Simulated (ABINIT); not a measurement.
# K2S (Fm-3m): one start, several treatments of the self-energy, part 2 of 3

Wanted: the gap of K2S (Fm-3m) under several approximations, with cost.

ABINIT 10.8.3.22 (patched build); LDA and many-body steps on it, plane waves. Known limits of the many-body steps: not at the basis limit; coarse k mesh.

So far. Step 5 (G0W0, Hybertsen-Louie plasmon pole): Against G0W0 in ABINIT (2×2×2 mesh, 88 bands, screening to 122.5 eV, Godby-Needs plasmon pole), the gap moves by +0.137 eV. Step 6 (G0W0, von der Linden-Horsch plasmon pole): Against G0W0 in ABINIT (2×2×2 mesh, 88 bands, screening to 122.5 eV, Godby-Needs plasmon pole), the gap moves by +0.134 eV.

## (7) G0W0, Engel-Farid plasmon pole

Level of this step: G0W0 on LDA, plane waves, norm-conserving pseudopotentials (ABINIT).

Contents of run.abi:

```
acell 3*1.0 Angstrom
rprim 
  -0.000000000000 3.695500000000 3.695500000000
  3.695500000000 -0.000000000000 3.695500000000
  3.695500000000 3.695500000000 -0.000000000000
ntypat 2
znucl 19 16
natom 3
typat 1 1 2
xred 
  0.250000000000 0.250000000000 0.250000000000
  0.750000000000 0.750000000000 0.750000000000
  0.000000000000 0.000000000000 0.000000000000
pp_dirpath "pseudos"
pseudos "K.upf, S.upf"
ecut 32
ngkpt 2 2 2
nshiftk 1
shiftk 0 0 0
kptopt 1
chksymbreak 0
istwfk *1
occopt 1
irdwfk 1
optdriver 4
nband 88
gwcalctyp 0
ecutsigx 32
symsigma 1
nkptgw 2
kptgw 
  0.5000000000 0.5000000000 0.0000000000
  0.0000000000 0.0000000000 0.0000000000
bdgw 
  11 14
  10 15
ecuteps 4.5
irdscr 1
ppmodel 4
indata_prefix "in"
outdata_prefix "out"
tmpdata_prefix "tmp"
```

Command:

```bash
> abinit run.abi > log
```

Log:

```text
.Version 10.8.3.22 of ABINIT. v10.8.2 released Aug 2026.

 Symmetries : space group Fm -3 m (#225); Bravais cF (face-center cubic)
[... echo of the input left out ...]
== DATASET  1 ==================================================================
-   mpi_nproc: 1, omp_nthreads: -1 (-1 if OMP is not activated)

--- !DatasetInfo
iteration_state: {dtset: 1, }
dimensions: {natom: 3, nkpt: 3, mband: 88, nsppol: 1, nspinor: 1, nspden: 1, mpw: 5961, }
cutoff_energies: {ecut:  32.0, pawecutdg:  -1.0, }
[...]
Band     E0 <VxcDFT>   SigX SigC(E0)      Z dSigC/dE  Sig(E)    E-E0       E
[...]
14   6.681  -9.293  -4.021  -3.093   0.838  -0.194  -7.467   1.826   8.507
       15   6.681  -9.293  -4.021  -3.093   0.838  -0.194  -7.467   1.826   8.507

== END DATASET(S) ==============================================================
================================================================================

 -outvars: echo values of variables after computation  --------
           etotal      0.0000000000E+00
            nband          88
             nkpt           3
          spgroup         225
 [... the other variables as echoed above ...]

 Calculation completed.
```

It took 7.3 s on 1 MPI rank of Arm Neoverse V2, shared host; peak memory 0.33 GiB.

This step gave:

- G0W0 gap on the points computed: 3.822 eV
- starting gap on the mesh: 2.119 eV
- k of the valence top: 0.5, 0.5, 0
- k of the conduction bottom: 0, 0, 0
- least direct G0W0 gap on the computed points: 3.995 eV

Against G0W0 in ABINIT (2×2×2 mesh, 88 bands, screening to 122.5 eV, Godby-Needs plasmon pole), the gap moves by +0.039 eV.

## (8) One-shot SEX

This step: one-shot SEX on LDA, plane waves, norm-conserving pseudopotentials.

run.abi: that of step 7 with these lines changed.

```diff
@@ -26,3 +26,3 @@
 nband 88
-gwcalctyp 0
+gwcalctyp 6
 ecutsigx 32
@@ -38,3 +38,2 @@
 irdscr 1
-ppmodel 4
 indata_prefix "in"
```

Command:

```bash
> abinit run.abi > log
```

Log:

```text
.Version 10.8.3.22 of ABINIT. v10.8.2 released Aug 2026.

 Symmetries : space group Fm -3 m (#225); Bravais cF (face-center cubic)
[... echo of the input left out ...]
== DATASET  1 ==================================================================
-   mpi_nproc: 1, omp_nthreads: -1 (-1 if OMP is not activated)

--- !DatasetInfo
iteration_state: {dtset: 1, }
dimensions: {natom: 3, nkpt: 3, mband: 88, nsppol: 1, nspinor: 1, nspden: 1, mpw: 5961, }
cutoff_energies: {ecut:  32.0, pawecutdg:  -1.0, }
[...]
Band     E0 <VxcDFT>   SigX SigC(E0)      Z dSigC/dE  Sig(E)    E-E0       E
[...]
14   6.681  -9.293  -4.021   1.664   1.000   0.000  -2.357   6.936  13.616
       15   6.681  -9.293  -4.021   1.664   1.000   0.000  -2.357   6.936  13.616

== END DATASET(S) ==============================================================
================================================================================

 -outvars: echo values of variables after computation  --------
           etotal      0.0000000000E+00
            nband          88
             nkpt           3
          spgroup         225
 [... the other variables as echoed above ...]

 Calculation completed.
```

Run time: 3 s. Hardware: 1 MPI rank; peak memory 0.28 GiB.

Numbers from this step:

```yaml
quasiparticle_gap_on_the_points_computed: 1.726 eV
starting_gap_on_the_mesh: 2.119 eV
k_of_the_valence_top: 0.5, 0.5, 0
k_of_the_conduction_bottom: 0, 0, 0
least_direct_quasiparticle_gap_on_the_computed_points: 2.09 eV
```

Against G0W0 in ABINIT (2×2×2 mesh, 88 bands, screening to 122.5 eV, Godby-Needs plasmon pole), the gap moves by −2.057 eV.

## (9) One-shot COHSEX

This step: one-shot COHSEX on LDA, plane waves, norm-conserving pseudopotentials.

run.abi: that of step 8 with these lines changed.

```diff
@@ -26,3 +26,3 @@
 nband 88
-gwcalctyp 6
+gwcalctyp 7
 ecutsigx 32
```

Command:

```bash
> abinit run.abi > log
```

Log:

```text
.Version 10.8.3.22 of ABINIT. v10.8.2 released Aug 2026.

 Symmetries : space group Fm -3 m (#225); Bravais cF (face-center cubic)
[... echo of the input left out ...]
== DATASET  1 ==================================================================
-   mpi_nproc: 1, omp_nthreads: -1 (-1 if OMP is not activated)

--- !DatasetInfo
iteration_state: {dtset: 1, }
dimensions: {natom: 3, nkpt: 3, mband: 88, nsppol: 1, nspinor: 1, nspden: 1, mpw: 5961, }
cutoff_energies: {ecut:  32.0, pawecutdg:  -1.0, }
[...]
Band     E0 <VxcDFT>   SigX SigC(E0)      Z dSigC/dE  Sig(E)    E-E0       E
[...]
14   6.681  -9.293  -4.021  -4.392   1.000   0.000  -8.412   0.880   7.561
       15   6.681  -9.293  -4.021  -4.392   1.000   0.000  -8.412   0.880   7.561

== END DATASET(S) ==============================================================
================================================================================

 -outvars: echo values of variables after computation  --------
           etotal      0.0000000000E+00
            nband          88
             nkpt           3
          spgroup         225
 [... the other variables as echoed above ...]

 Calculation completed.
```

Wall time 3.1 s (1 MPI rank); peak memory 0.28 GiB.

Numbers from this step:

* quasiparticle gap on the points computed: 5.258 eV
* starting gap on the mesh: 2.119 eV
* k of the valence top: 0.5, 0.5, 0
* k of the conduction bottom: 0, 0, 0
* least direct quasiparticle gap on the computed points: 5.398 eV

Against G0W0 in ABINIT (2×2×2 mesh, 88 bands, screening to 122.5 eV, Godby-Needs plasmon pole), the gap moves by +1.475 eV.

## (10) One-shot Hartree-Fock

This step: one-shot Hartree-Fock on LDA, plane waves, norm-conserving pseudopotentials.

run.abi: that of step 9 with these lines changed.

```diff
@@ -25,4 +25,4 @@
 optdriver 4
-nband 88
-gwcalctyp 7
+nband 16
+gwcalctyp 5
 ecutsigx 32
@@ -36,4 +36,4 @@
   10 15
-ecuteps 4.5
-irdscr 1
+ixc_sigma 40
+fftgw 31
 indata_prefix "in"
```

Command:

```bash
> abinit run.abi > log
```

Log:

```text
.Version 10.8.3.22 of ABINIT. v10.8.2 released Aug 2026.

 Symmetries : space group Fm -3 m (#225); Bravais cF (face-center cubic)
[... echo of the input left out ...]
== DATASET  1 ==================================================================
-   mpi_nproc: 1, omp_nthreads: -1 (-1 if OMP is not activated)

--- !DatasetInfo
iteration_state: {dtset: 1, }
dimensions: {natom: 3, nkpt: 3, mband: 16, nsppol: 1, nspinor: 1, nspden: 1, mpw: 5961, }
cutoff_energies: {ecut:  32.0, pawecutdg:  -1.0, }
[...]
Band     E0 <VxcDFT>   SigX SigC(E0)      Z dSigC/dE  Sig(E)    E-E0       E
[...]
14   6.681  -9.293  -4.021   0.000   1.000   0.000  -4.021   5.272  11.953
       15   6.681  -9.293  -4.021   0.000   1.000   0.000  -4.021   5.272  11.953

== END DATASET(S) ==============================================================
================================================================================

 -outvars: echo values of variables after computation  --------
           etotal      0.0000000000E+00
            nband          16
             nkpt           3
          spgroup         225
 [... the other variables as echoed above ...]

 Calculation completed.
```

It took 2.7 s on 1 MPI rank; peak memory 0.25 GiB.

This step gave:

```yaml
quasiparticle_gap_on_the_points_computed: 9.055 eV
starting_gap_on_the_mesh: 2.119 eV
k_of_the_valence_top: 0.5, 0.5, 0
k_of_the_conduction_bottom: 0, 0, 0
least_direct_quasiparticle_gap_on_the_computed_points: 9.195 eV
```

Against G0W0 in ABINIT (2×2×2 mesh, 88 bands, screening to 122.5 eV, Godby-Needs plasmon pole), the gap moves by +5.272 eV.

## (11) Screening, 2×2×2 mesh, 88 bands, screening to 122.5 eV

This step: RPA screening on LDA, plane waves, norm-conserving pseudopotentials.

run.abi: that of step 10 with these lines changed.

```diff
@@ -24,16 +24,14 @@
 irdwfk 1
-optdriver 4
-nband 16
-gwcalctyp 5
-ecutsigx 32
-symsigma 1
-nkptgw 2
-kptgw 
-  0.5000000000 0.5000000000 0.0000000000
-  0.0000000000 0.0000000000 0.0000000000
-bdgw 
-  11 14
-  10 15
-ixc_sigma 40
-fftgw 31
+optdriver 3
+nband 88
+ecuteps 4.5
+inclvkb 2
+awtr 1
+symchi 1
+gwcalctyp 2
+nfreqre 16
+freqremax 40 eV
+nfreqim 8
+spmeth 1
+nomegasf 120
 indata_prefix "in"
```

Command:

```bash
> abinit run.abi > log
```

Log:

```text
.Version 10.8.3.22 of ABINIT. v10.8.2 released Aug 2026.

 Symmetries : space group Fm -3 m (#225); Bravais cF (face-center cubic)
[... echo of the input left out ...]
== DATASET  1 ==================================================================
-   mpi_nproc: 1, omp_nthreads: -1 (-1 if OMP is not activated)

--- !DatasetInfo
iteration_state: {dtset: 1, }
dimensions: {natom: 3, nkpt: 3, mband: 88, nsppol: 1, nspinor: 1, nspden: 1, mpw: 5961, }
cutoff_energies: {ecut:  32.0, pawecutdg:  -1.0, }
electrons: {nelect:   2.40000000E+01, charge:   0.00000000E+00, occopt:   1.00000000E+00, tsmear:   1.00000000E-02, }

 SCREENING: Calculation of the susceptibility and dielectric matrices

 Based on a program developped by R.W. Godby, V. Olevano, G. Onida, and L. Reining.
 Incorporated in ABINIT by V. Olevano, G.-M. Rignanese, and M. Torrent.
.Using double precision arithmetic ; gwpc =  8

[... cell and pseudopotentials left out ...]
--------------------------------------------------------------------------------

 ==== K-mesh for the wavefunctions ====
 Number of points in the irreducible wedge :     3
[... list of points left out ...]
 Together with 48 symmetry operations and time-reversal symmetry
 yields     8 points in the full Brillouin Zone.

 ==== Q-mesh for the screening function ====
 Number of points in the irreducible wedge :     3
[... list of points left out ...]
 Together with 48 symmetry operations and time-reversal symmetry
 yields     8 points in the full Brillouin Zone.

 setmesh: FFT mesh size selected  =    36x   36x   36
          total number of points  =        46656

 vcoul_init : cutoff-mode = AUXILIARY_FUNCTION
 q-points for optical limit:   1
     1)      0.000010    0.000020    0.000030

- screening: taking advantage of time-reversal symmetry
- Maximum band index for partially occupied states nbvw = 12
- Remaining bands to be divided among processors   nbcw = 76
- Number of bands treated by each node ~76

 Number of electrons calculated from density =   24.0000; Expected =   24.0000
 average of density, n =  0.035234
 r_s =    1.8923
 omega_plasma =   18.1067 [eV]

 calculating chi0 at frequencies [eV] :
  1    0.000000E+00    0.000000E+00
  2    2.666667E+00    0.000000E+00
  3    5.333333E+00    0.000000E+00
[...]
23    0.000000E+00    4.611449E+01
 24    0.000000E+00    6.492970E+01

--------------------------------------------------------------------------------
  q-point number  1        q = ( 0.000000, 0.000000, 0.000000) [r.l.u.]
--------------------------------------------------------------------------------
[... chi0 elements left out ...]
  [... further frequencies ...]

 No. of calculated frequencies >  15, stop printing
 For q-point:  0.000010 0.000020 0.000030
  dielectric constant =   3.8730
  dielectric constant without local fields =   4.7172

  Average fulfillment of the sum rule on Im[epsilon] for q-point    1 :     59.15  [%]
[... wings left out ...]
  q-point number  2        q = ( 0.500000, 0.000000, 0.000000) [r.l.u.]
--------------------------------------------------------------------------------
[... chi0 elements left out ...]
  [... further frequencies ...]

 No. of calculated frequencies >  15, stop printing
  Average fulfillment of the sum rule on Im[epsilon] for q-point    2 :     65.68  [%]

 [... 1 further q-points ...]
```

Wall time 20 s (1 MPI rank); peak memory 0.55 GiB.

Numbers from this step:

- ε∞ with local fields, on this mesh, along the program's q direction: 3.873
- the same without local fields: 4.717
- plasma frequency: 18.11 eV
- plane waves in the screening matrix: 331

## (12) G0W0, contour deformation

This step: G0W0 on LDA, plane waves, norm-conserving pseudopotentials.

run.abi: that of step 11 with these lines changed.

```diff
@@ -24,14 +24,16 @@
 irdwfk 1
-optdriver 3
+optdriver 4
 nband 88
+gwcalctyp 2
+ecutsigx 32
+symsigma 1
+nkptgw 2
+kptgw 
+  0.5000000000 0.5000000000 0.0000000000
+  0.0000000000 0.0000000000 0.0000000000
+bdgw 
+  11 14
+  10 15
 ecuteps 4.5
-inclvkb 2
-awtr 1
-symchi 1
-gwcalctyp 2
-nfreqre 16
-freqremax 40 eV
-nfreqim 8
-spmeth 1
-nomegasf 120
+irdscr 1
 indata_prefix "in"
```

Command:

```bash
> abinit run.abi > log
```

Log:

```text
.Version 10.8.3.22 of ABINIT. v10.8.2 released Aug 2026.

 Symmetries : space group Fm -3 m (#225); Bravais cF (face-center cubic)
[... echo of the input left out ...]
== DATASET  1 ==================================================================
-   mpi_nproc: 1, omp_nthreads: -1 (-1 if OMP is not activated)

--- !DatasetInfo
iteration_state: {dtset: 1, }
dimensions: {natom: 3, nkpt: 3, mband: 88, nsppol: 1, nspinor: 1, nspden: 1, mpw: 5961, }
cutoff_energies: {ecut:  32.0, pawecutdg:  -1.0, }
[...]
Band     E0 <VxcDFT>   SigX SigC(E0)      Z dSigC/dE  Sig(E)    E-E0       E
[...]
15   6.681  -9.293  -4.021  -3.016   0.773  -0.293  -7.548   1.744   8.425
       15   0.000   0.000   0.000  -0.000   0.000   0.000  -0.000  -0.000  -0.000

== END DATASET(S) ==============================================================
================================================================================

 -outvars: echo values of variables after computation  --------
           etotal      0.0000000000E+00
            nband          88
             nkpt           3
          spgroup         225
 [... the other variables as echoed above ...]

 Calculation completed.
```

The job ended after 10 s (1 MPI rank; peak memory 0.47 GiB).

This step gave:

```
G0W0 gap on the points computed              : 3.641 eV
starting gap on the mesh                     : 2.119 eV
k of the valence top                         : 0.5, 0.5, 0
k of the conduction bottom                   : 0, 0, 0
least direct G0W0 gap on the computed points : 3.807 eV
```

Against G0W0 in ABINIT (2×2×2 mesh, 88 bands, screening to 122.5 eV, Godby-Needs plasmon pole), the gap moves by −0.142 eV.

(Continued in part 3 of 3.)

[Paths, hosts, dates, memory and timing lines, banners, echoed tables and standing remarks are left out of the program output.]

[Logs are printed without paths, hosts, clocks, repeated set-up lines and the standing remarks that a program may print on its own settings, such as how far it seeks lower states.]

[Runs of the session that timed out or met a known fault of the program may be left out.]

[Hosts, paths, dates, database ids (printed as entryN), source tags and the programs' standing remarks are cut or masked in the printed files.]

[G0W0 gaps are taken among the corrected bands and points alone; a level outside them can change the order at an edge.]

[Where the unnamed code stands beside ABINIT at settings called matched, ABINIT's density can come from a denser mesh and the files from another edition; pairs whose starting gaps differed by over 0.03 eV were left out, so agreement reads better than it is.]
